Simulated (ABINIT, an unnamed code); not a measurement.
# NbC (Niobocarbide): electron-phonon coupling, part 4 of 6

How strong is the electron-phonon coupling in NbC (Niobocarbide)?

ABINIT 10.8.3; DFT PBE, scalar-relativistic, plane waves, PseudoDojo norm-conserving pseudopotentials.

So far. Step 7 (Interpolated phonon bands): All branches are real along the path. Step 8 (Sums over the zone): At 300 K the heat capacity has reached 75 % of the Dulong-Petit value. The relaxed cell has a = 4.486 Å (conventional setting).

## (10) Electron-phonon sums

The double-delta sum over the Fermi surface is done by tetrahedra, which need no width.

Input file eph.abi:

```
# electron-phonon driver
optdriver 7
eph_task 1
getwfk_filepath "nscfo_WFK"
getddb_filepath "all_DDB"
getdvdb_filepath "all_DVDB"
ddb_ngqpt 4 4 4
eph_intmeth 2
eph_fsewin 0.15
symdynmat 0
dipdip 0
dipquad 0
quadquad 0
ph_ngqpt 12 12 12
ph_nqshift 1
ph_qshift 0.0 0.0 0.0
ph_intmeth 1
ph_smear 3.0 meV
ph_ndivsm 8
ph_nqpath 3
ph_qpath 
    0.0 0.0 0.0
    0.5 0.0 0.5
    0.625 0.25 0.625
prtphdos 0

# basis, mesh and filling
ecut 37.0
ngkpt 24 24 24
nshiftk 1
shiftk 0.0 0.0 0.0
istwfk *1
occopt 7
tsmear 0.01
nband 15
nstep 100
diemac 1000000.0
prtebands 0
prtgsr 0

# cell and atoms
acell 5.994742555 5.994742555 5.994742555
rprim 
    0.0 0.7071067812 0.7071067812
    0.7071067812 0.0 0.7071067812
    0.7071067812 0.7071067812 0.0
ntypat 2
znucl 41 6
natom 2
typat 1 2
xred 
    0.0 0.0 0.0
    0.5 0.5 0.5
pp_dirpath "./pseudo"
pseudos "Nb.upf, C.upf"
```

Started as:

```bash
$ mrgdv merge all_DVDB dfpt_gammao_POT1 dfpt_gammao_POT4 dfpt_qo_DS1_POT1 dfpt_qo_DS1_POT2 dfpt_qo_DS1_POT4 dfpt_qo_DS1_POT5 dfpt_qo_DS2_POT1 dfpt_qo_DS2_POT2 dfpt_qo_DS2_POT4 dfpt_qo_DS2_POT5 dfpt_qo_DS3_POT1 dfpt_qo_DS3_POT4 dfpt_qo_DS4_POT1 dfpt_qo_DS4_POT2 dfpt_qo_DS4_POT3 dfpt_qo_DS4_POT4 dfpt_qo_DS4_POT5 dfpt_qo_DS4_POT6 dfpt_qo_DS5_POT1 dfpt_qo_DS5_POT3 dfpt_qo_DS5_POT4 dfpt_qo_DS5_POT6 dfpt_qo_DS6_POT1 dfpt_qo_DS6_POT4 dfpt_qo_DS7_POT1 dfpt_qo_DS7_POT2 dfpt_qo_DS7_POT4 dfpt_qo_DS7_POT5
$ OMP_NUM_THREADS=1 mpirun -n 16 abinit eph.abi > eph.log
```

eph.abo, the main output file:

```text
[banners, grids, parts of the stress and lines that vanish by symmetry left out]
- input  file    -> eph.abi
- output file    -> eph.abo
- root for input  files -> ephi
- root for output files -> epho

 Symmetries : space group Fm -3 m (#225); Bravais cF (face-center cubic)
================================================================================
 Values of the parameters that define the memory need of the present run
     intxc =       0    ionmov =       0      iscf =       7    lmnmax =       6
     lnmax =       6     mgfft =      36  mpssoang =       3    mqgrid =    3001
     natom =       2  nloc_mem =       1    nspden =       1   nspinor =       1
    nsppol =       1      nsym =      48    n1xccc =    2501    ntypat =       2
    occopt =       7   xclevel =       2
-    mband =          15        mffmem =           1         mkmem =          26
       mpw =        1660          nfft =       46656          nkpt =         413
================================================================================
================================================================================

--------------------------------------------------------------------------------
------------- Echo of variables that govern the present computation ------------
--------------------------------------------------------------------------------
-
- outvars: echo of selected default values
-   iomode0 =  0 , fftalg0 =312 , wfoptalg0 =  0
-
- outvars: echo of global parameters not present in the input file
-  max_nthreads =    1
-
 -outvars: echo values of preprocessed input variables --------
            acell      5.9947425550E+00  5.9947425550E+00  5.9947425550E+00 Bohr
              amu      9.29063800E+01  1.20110000E+01
        ddb_ngqpt        4    4    4
           dipdip           0
          dipquad           0
             ecut      3.70000000E+01 Hartree
       eph_fsewin      1.50000000E-01 Hartree
-          fftalg         312
           istwfk        1    0    0    0    0    0    0    0    0    0
                         0    0    1    0    0    0    0    0    0    0
                         0    0    0    0    0    0    0    0    0    0
                         0    0    0    0    0    0    0    0    0    0
                         0    0    0    0    0    0    0    0    0    0
                       outvar_i_n : Printing only first  50 k-points.
              ixc     -101130
              kpt      0.00000000E+00  0.00000000E+00  0.00000000E+00
                       4.16666667E-02  0.00000000E+00  0.00000000E+00
                       8.33333333E-02  0.00000000E+00  0.00000000E+00
                       1.25000000E-01  0.00000000E+00  0.00000000E+00
                       [...]
                       outvar_i_n : Printing only first  50 k-points.
         kptrlatt       24    0    0      0   24    0      0    0   24
          kptrlen      1.43873821E+02
P           mkmem          26
            natom           2
            nband          15
            ngfft          36      36      36
             nkpt         413
            nstep         100
             nsym          48
           ntypat           2
              occ      2.000000  2.000000  2.000000  2.000000  2.000000  2.000000
                       2.000000  2.000000  1.000000  0.000000  0.000000  0.000000
                       0.000000  0.000000  0.000000
                       2.000000  2.000000  2.000000  2.000000  2.000000  2.000000
                       [...]
                       prtocc : prtvol=0, do not print more k-points.
           occopt           7
        optdriver           7
       ph_intmeth        1
        ph_ndivsm           8
         ph_ngqpt       12   12   12
        ph_nqpath           3
         ph_smear      1.10247967E-04 Hartree
        prtebands           0
           prtgsr           0
         prtphdos           0
         quadquad           0
            rprim      0.0000000000E+00  7.0710678120E-01  7.0710678120E-01
                       7.0710678120E-01  0.0000000000E+00  7.0710678120E-01
                       7.0710678120E-01  7.0710678120E-01  0.0000000000E+00
          spgroup         225
        symdynmat        0
           symrel      1  0  0   0  1  0   0  0  1      -1  0  0   0 -1  0   0  0 -1
                       0 -1  1   0 -1  0   1 -1  0       0  1 -1   0  1  0  -1  1  0
                      -1  0  0  -1  0  1  -1  1  0       1  0  0   1  0 -1   1 -1  0
                       0  1 -1   1  0 -1   0  0 -1       0 -1  1  -1  0  1   0  0  1
                       [...]
            typat      1  2
              wtk        0.00007    0.00058    0.00058    0.00058    0.00058    0.00058
                         0.00058    0.00058    0.00058    0.00058    0.00058    0.00058
                         0.00029    0.00043    0.00174    0.00174    0.00174    0.00174
                         0.00174    0.00174    0.00174    0.00174    0.00174    0.00174
                       [...]
                       outvars : Printing only first  50 k-points.
           xangst      0.0000000000E+00  0.0000000000E+00  0.0000000000E+00
                       2.2431415082E+00  2.2431415082E+00  2.2431415082E+00
            xcart      0.0000000000E+00  0.0000000000E+00  0.0000000000E+00
                       4.2389231122E+00  4.2389231122E+00  4.2389231122E+00
             xred      0.0000000000E+00  0.0000000000E+00  0.0000000000E+00
                       5.0000000000E-01  5.0000000000E-01  5.0000000000E-01
            znucl       41.00000    6.00000

================================================================================

 chkinp: Checking input parameters for consistency.

================================================================================
== DATASET  1 ==================================================================
-   mpi_nproc: 16, omp_nthreads: 1 (-1 if OMP is not activated)

--- !DatasetInfo
iteration_state: {dtset: 1, }
dimensions: {natom: 2, nkpt: 413, mband: 15, nsppol: 1, nspinor: 1, nspden: 1, mpw: 1660, }
cutoff_energies: {ecut:  37.0, pawecutdg:  -1.0, }
electrons: {nelect:   1.70000000E+01, charge:   0.00000000E+00, occopt:   7.00000000E+00, tsmear:   1.00000000E-02, }
meta: {optdriver: 7, eph_task: 1, }
...

 mkfilename: getwfk from: nscfo_WFK

 mkfilename: getddb from: all_DDB

 mkfilename: getdvdb from: all_DVDB

- Reading GS states from WFK file: nscfo_WFK
- Reading DDB from file: all_DDB
- Reading DVDB from file: all_DVDB

  ==== Info on the Cryst% object ====
 Real(R)+Recip(G) space primitive vectors, cartesian coordinates (Bohr,Bohr^-1):
 R(1)=  0.0000000  4.2389231  4.2389231  G(1)= -0.1179545  0.1179545  0.1179545
 R(2)=  4.2389231  0.0000000  4.2389231  G(2)=  0.1179545 -0.1179545  0.1179545
 R(3)=  4.2389231  4.2389231  0.0000000  G(3)=  0.1179545  0.1179545 -0.1179545
 Unit cell volume ucvol=  1.5233392E+02 bohr^3
 Angles (23,13,12)=  6.00000000E+01  6.00000000E+01  6.00000000E+01 degrees
 Time-reversal symmetry is present
 Reduced atomic positions [iatom, xred, symbol]:
    1)    0.0000000  0.0000000  0.0000000  Nb
    2)    0.5000000  0.5000000  0.5000000   C

 DDB file with 8 blocks has been read.
- Cannot find dielectric tensor and Born effective charges in DDB file: all_DDB
 Values initialized with zeros.
- Cannot find quadrupole tensor in DDB file: all_DDB
 Values initialized with zeros.
       Homogeneous q point set in the B.Z.
 Grid q points  :       64
  1)   0.00000000E+00  0.00000000E+00  0.00000000E+00
  2)   2.50000000E-01  0.00000000E+00  0.00000000E+00
  3)   5.00000000E-01  0.00000000E+00  0.00000000E+00
  4)  -2.50000000E-01  0.00000000E+00  0.00000000E+00
  5)   0.00000000E+00  2.50000000E-01  0.00000000E+00
  6)   2.50000000E-01  2.50000000E-01  0.00000000E+00
  7)   5.00000000E-01  2.50000000E-01  0.00000000E+00
  8)  -2.50000000E-01  2.50000000E-01  0.00000000E+00
  9)   0.00000000E+00  5.00000000E-01  0.00000000E+00
 10)   2.50000000E-01  5.00000000E-01  0.00000000E+00
 11)   5.00000000E-01  5.00000000E-01  0.00000000E+00
 12)  -2.50000000E-01  5.00000000E-01  0.00000000E+00
 13)   0.00000000E+00 -2.50000000E-01  0.00000000E+00
 14)   2.50000000E-01 -2.50000000E-01  0.00000000E+00
[...]
58)   2.50000000E-01  5.00000000E-01 -2.50000000E-01
 59)   5.00000000E-01  5.00000000E-01 -2.50000000E-01
 60)  -2.50000000E-01  5.00000000E-01 -2.50000000E-01
 61)   0.00000000E+00 -2.50000000E-01 -2.50000000E-01
 62)   2.50000000E-01 -2.50000000E-01 -2.50000000E-01
 63)   5.00000000E-01 -2.50000000E-01 -2.50000000E-01
 64)  -2.50000000E-01 -2.50000000E-01 -2.50000000E-01

 The interatomic forces have been obtained

--- Pseudopotential description ------------------------------------------------
- pspini: atom type   1  psp file is ./pseudo/Nb.upf

- pspini: atom type   2  psp file is ./pseudo/C.upf

   3.40315009E+02                                ecore*ucvol(ha*bohr**3)
--------------------------------------------------------------------------------

 Linear tetrahedron method.
 Mesh step:  10.0 (meV) with npts: 7733
 From emin: -44.7 to emax:  32.7 (eV)
 Number of k-points in the IBZ: 413
 Fermi level:   1.51933588E+01 (eV)
 Total electron DOS at Fermi level in states/eV:   7.39892256E-01
 Total number of electrons at eF:   17.0

- Writing electron DOS to file: epho_EDOS

 ==== Fermi surface info ====
 FS integration done with tetrahedron method
 Total number of k-points in the full mesh: 13824
 For spin: 1
    Number of BZ k-points close to the Fermi surface: 13824 [100.0 %]
    Maximum number of bands crossing the Fermi level: 8
    min band: 6
    Max band: 13

 q-point =    0.000000E+00    0.000000E+00    0.000000E+00
 Mode number    Frequency (Ha)  Linewidth (Ha)  Lambda(q,n)
    1        0.000000E+00    0.000000E+00    0.000000E+00
    2        0.000000E+00    0.000000E+00    0.000000E+00
    3        0.000000E+00    0.000000E+00    0.000000E+00
    4        2.357336E-03    1.316839E-13    3.746456E-10
    5        2.357336E-03    1.433847E-13    4.079347E-10
    6        2.357336E-03    1.385922E-13    3.943000E-10

 q-point =    2.500000E-01    0.000000E+00    0.000000E+00
 Mode number    Frequency (Ha)  Linewidth (Ha)  Lambda(q,n)
    1        6.162754E-04    2.532792E-06    1.054340E-01
    2        6.162754E-04    2.467441E-06    1.027136E-01
    3        9.806380E-04    3.935806E-06    6.470640E-02
    4        2.493730E-03    3.864985E-05    9.826073E-02
    5        2.493730E-03    3.710093E-05    9.432285E-02
    6        2.735234E-03    1.531832E-05    3.237076E-02

 q-point =    5.000000E-01    0.000000E+00    0.000000E+00
 Mode number    Frequency (Ha)  Linewidth (Ha)  Lambda(q,n)
    1        4.577317E-04    1.259408E-05    9.503321E-01
    2        4.577317E-04    1.260583E-05    9.512189E-01
[...]
q-point =    2.500000E-01    2.500000E-01    0.000000E+00
 Mode number    Frequency (Ha)  Linewidth (Ha)  Lambda(q,n)
[...]
q-point =    5.000000E-01    2.500000E-01    0.000000E+00
 Mode number    Frequency (Ha)  Linewidth (Ha)  Lambda(q,n)
[...]
q-point =   -2.500000E-01    2.500000E-01    0.000000E+00
 Mode number    Frequency (Ha)  Linewidth (Ha)  Lambda(q,n)
[...]
q-point =    5.000000E-01    5.000000E-01    0.000000E+00
 Mode number    Frequency (Ha)  Linewidth (Ha)  Lambda(q,n)
[...]
6        2.613777E-03    6.393646E-05    1.479593E-01

 q-point =   -2.500000E-01    5.000000E-01    2.500000E-01
 Mode number    Frequency (Ha)  Linewidth (Ha)  Lambda(q,n)
    1        8.011916E-04    1.724825E-05    4.248182E-01
    2        9.950772E-04    2.805025E-06    4.478722E-02
    3        9.950772E-04    2.804523E-06    4.477921E-02
    4        2.453361E-03    3.846709E-05    1.010410E-01
    5        2.453361E-03    3.850344E-05    1.011364E-01
    6        2.665031E-03    3.965499E-05    8.827227E-02

 lambda=   0.9528

== END DATASET(S) ==============================================================
================================================================================

 -outvars: echo values of variables after computation
            acell      5.9947425550E+00  5.9947425550E+00  5.9947425550E+00 Bohr
           etotal      0.0000000000E+00
            fcart      0.0000000000E+00  0.0000000000E+00  0.0000000000E+00
           strten      0.0000000000E+00  0.0000000000E+00  0.0000000000E+00
================================================================================
```

Read from the output:

```
electron-phonon coupling constant                   : 0.9528
density of states at the Fermi level                : 0.7399 states/eV/cell
logarithmic mean frequency weighted by the coupling : 292.4 K
```

Couplings of single modes at the solved wavevectors; frequencies and widths converted from Hartree. Mode couplings, the first 40 of 45 rows:

```csv
q (fractions),mode,frequency (cm⁻¹),lambda,linewidth (GHz)
0 0 0,4,517.4,0,0
0 0 0,5,517.4,0,0
0 0 0,6,517.4,0,0
0.25 0 0,1,135.3,0.1054,16.66
0.25 0 0,2,135.3,0.1027,16.23
0.25 0 0,3,215.2,0.0647,25.9
0.25 0 0,4,547.3,0.0983,254.3
0.25 0 0,5,547.3,0.0943,244.1
0.25 0 0,6,600.3,0.0324,100.8
0.5 0 0,1,100.5,0.9503,82.87
0.5 0 0,2,100.5,0.9512,82.94
0.5 0 0,3,146.1,1.641,302.6
0.5 0 0,4,576.7,0.0357,102.6
0.5 0 0,5,576.7,0.0364,104.5
0.5 0 0,6,639,0.0802,282.9
0.25 0.25 0,1,152.6,0.0624,12.56
0.25 0.25 0,2,152.6,0.0625,12.57
0.25 0.25 0,3,190.6,1.03,323.1
0.25 0.25 0,4,519.9,0.0439,102.5
0.25 0.25 0,5,519.9,0.0438,102.3
0.25 0.25 0,6,605.8,0.0588,186.6
0.5 0.25 0,1,171.4,0.1207,30.64
0.5 0.25 0,2,186,0.0364,10.89
0.5 0.25 0,3,217.7,0.0905,37.02
0.5 0.25 0,4,553.7,0.0647,171.4
0.5 0.25 0,5,569.2,0.0424,118.6
0.5 0.25 0,6,587.5,0.0585,174.4
-0.25 0.25 0,1,126.6,0.2639,36.55
-0.25 0.25 0,2,172.7,0.9589,247.1
-0.25 0.25 0,3,194.3,0.0276,9.01
-0.25 0.25 0,4,522,0.0676,159.2
-0.25 0.25 0,5,573.5,0.0531,150.9
-0.25 0.25 0,6,614.3,0.1082,352.8
0.5 0.5 0,1,198.3,0.0736,24.99
0.5 0.5 0,2,198.3,0.0733,24.89
0.5 0.5 0,3,231.4,0.2289,105.9
0.5 0.5 0,4,535.6,0.0573,141.9
0.5 0.5 0,5,535.6,0.0573,141.9
0.5 0.5 0,6,573.7,0.148,420.7
-0.25 0.5 0.25,1,175.8,0.4248,113.5
```

The run also writes an interpolated α²F; it is smeared by 3 meV, which distorts soft spectra, and is not used here.

λ sums to 0.95 on the q mesh, where the acoustic modes at Γ count as zero; the strongest single coupling, 1.6, is that of mode 3 at q = (0.5 0 0) (the Gaussian sums give totals of 0.95 and 0.90).

[end of part 4 of 6]

[Host names and launcher messages were left out of these logs when they were recorded.]

[Logs are printed without paths, hosts, clocks, repeated set-up lines and the standing remarks that a program may print on its own settings, such as how far it seeks lower states.]

[Hosts, paths, dates, database ids (printed as entryN), source tags and the programs' standing remarks are cut or masked in the printed files.]
